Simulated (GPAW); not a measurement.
Consider LiPd (P-6m2).

```
Pd Li
1.0
     2.76730    0.00000    0.00000
    -1.38365    2.39655    0.00000
     0.00000    0.00000    4.13060
Pd Li
1 1
Direct
  0.33333 0.66667 0.50000
  0.00000 0.00000 0.00000
```

Absorber: atom 1, with 6 Li at 2.61 Å and 6 Pd at 2.77 Å (anticuboctahedral, as in hcp, site symmetry -6m2). Method: GPAW, LDA, excited-electron core hole (neutral cell), 24-atom cell with 6.9 Å between holes, 4×4×4 k points, dipole transitions, Gaussian full width 2.25 eV up to 4 eV, rising linearly to 3.5 eV at 25 eV.

**Question.** Predict the near-edge structure at the Pd L₃ edge.

Main maxima up to 30 eV above the zero (height): 1.6 eV (0.94), 7.6 eV (1.21), 11.6 eV (1.39) and 27.2 eV (1.17). At an L edge the dipole rule selects empty d (and weakly s) states on the absorber. 

The Pd L₃ spectrum (energy from the lowest empty level; intensity scaled to a mean of 1 over the first 20 eV; polarised curves are means over the symmetry-equivalent atoms):

```csv
E (eV),isotropic,ε ⊥ c,ε ∥ c
-2.0,0.02,0.02,0.01
-1.5,0.06,0.07,0.05
-1.0,0.16,0.17,0.12
-0.5,0.32,0.35,0.26
0.0,0.53,0.57,0.45
0.5,0.73,0.78,0.65
1.0,0.88,0.91,0.81
1.5,0.93,0.94,0.91
2.0,0.93,0.91,0.97
2.5,0.89,0.84,0.99
3.0,0.85,0.78,1.00
3.5,0.80,0.72,0.97
4.0,0.73,0.65,0.90
4.5,0.67,0.60,0.81
5.0,0.65,0.59,0.76
5.5,0.72,0.68,0.82
6.0,0.87,0.82,0.96
6.5,1.04,0.98,1.15
7.0,1.16,1.08,1.32
7.5,1.21,1.12,1.40
8.0,1.20,1.09,1.40
8.5,1.15,1.06,1.34
9.0,1.12,1.04,1.28
9.5,1.13,1.06,1.25
10.0,1.18,1.14,1.27
10.5,1.28,1.24,1.34
11.0,1.36,1.33,1.42
11.5,1.39,1.36,1.45
12.0,1.36,1.33,1.42
12.5,1.27,1.25,1.32
13.0,1.17,1.16,1.20
13.5,1.09,1.09,1.08
14.0,1.03,1.05,1.00
14.5,1.01,1.05,0.94
15.0,1.01,1.07,0.91
15.5,1.02,1.09,0.87
16.0,1.02,1.12,0.82
16.5,1.00,1.12,0.77
17.0,0.98,1.11,0.72
17.5,0.94,1.07,0.69
18.0,0.90,1.01,0.68
18.5,0.86,0.94,0.70
19.0,0.83,0.87,0.74
19.5,0.81,0.82,0.79
20.0,0.81,0.79,0.84
20.5,0.82,0.79,0.88
21.0,0.83,0.80,0.90
21.5,0.84,0.81,0.90
22.0,0.84,0.82,0.89
22.5,0.84,0.83,0.88
23.0,0.85,0.84,0.87
23.5,0.87,0.86,0.89
24.0,0.91,0.90,0.93
24.5,0.96,0.95,0.98
25.0,1.01,1.00,1.04
25.5,1.07,1.05,1.10
26.0,1.11,1.10,1.14
26.5,1.15,1.14,1.16
27.0,1.17,1.16,1.17
27.5,1.17,1.17,1.16
28.0,1.15,1.16,1.14
28.5,1.13,1.14,1.12
29.0,1.12,1.12,1.11
29.5,1.11,1.11,1.12
30.0,1.13,1.12,1.15
30.5,1.16,1.14,1.20
31.0,1.21,1.18,1.26
31.5,1.25,1.21,1.32
32.0,1.27,1.22,1.36
```

Only the L₃ part is meant: spin–orbit coupling of the core level isn't computed and the L₂ copy isn't added. The script folds with a Gaussian, whereas the core hole's own line is a Lorentzian, so the onset is too steep and the first peak too high. The structure is a published determination, not relaxed.

What the underlying runs cost (GPAW, LDA, LiPd, cutoff 500 eV), all on 4 MPI ranks of Arm Neoverse V2, shared host:

| run | atoms | k-mesh | spectrum's k-mesh | empty bands | core hole | wall time |
| --- | --- | --- | --- | --- | --- | --- |
| SCF | 2 | 10×10×6 | – | – | – | 6.4 s |
| core-level spectrum | 24 | 4×4×4 | 4×4×4 | 258 | XCH | 23 min |

[Banner, clock and machine lines of the logs are left out without a mark of their own.]

[Logs are printed without paths, hosts, clocks, repeated set-up lines and the standing remarks that a program may print on its own settings, such as how far it seeks lower states.]

[Hosts, paths, dates, database ids (printed as entryN), source tags and the programs' standing remarks are cut or masked in the printed files.]

[Lists of maxima count a maximum above −3 eV only where it reaches 4 % of the highest in the window and stands out from its surroundings by 2 % of it (1.5 % where it reaches 55 %); shoulders and weaker maxima are passed over, and of the rest the first, up to two pre-edge ones and the few strongest are named.]
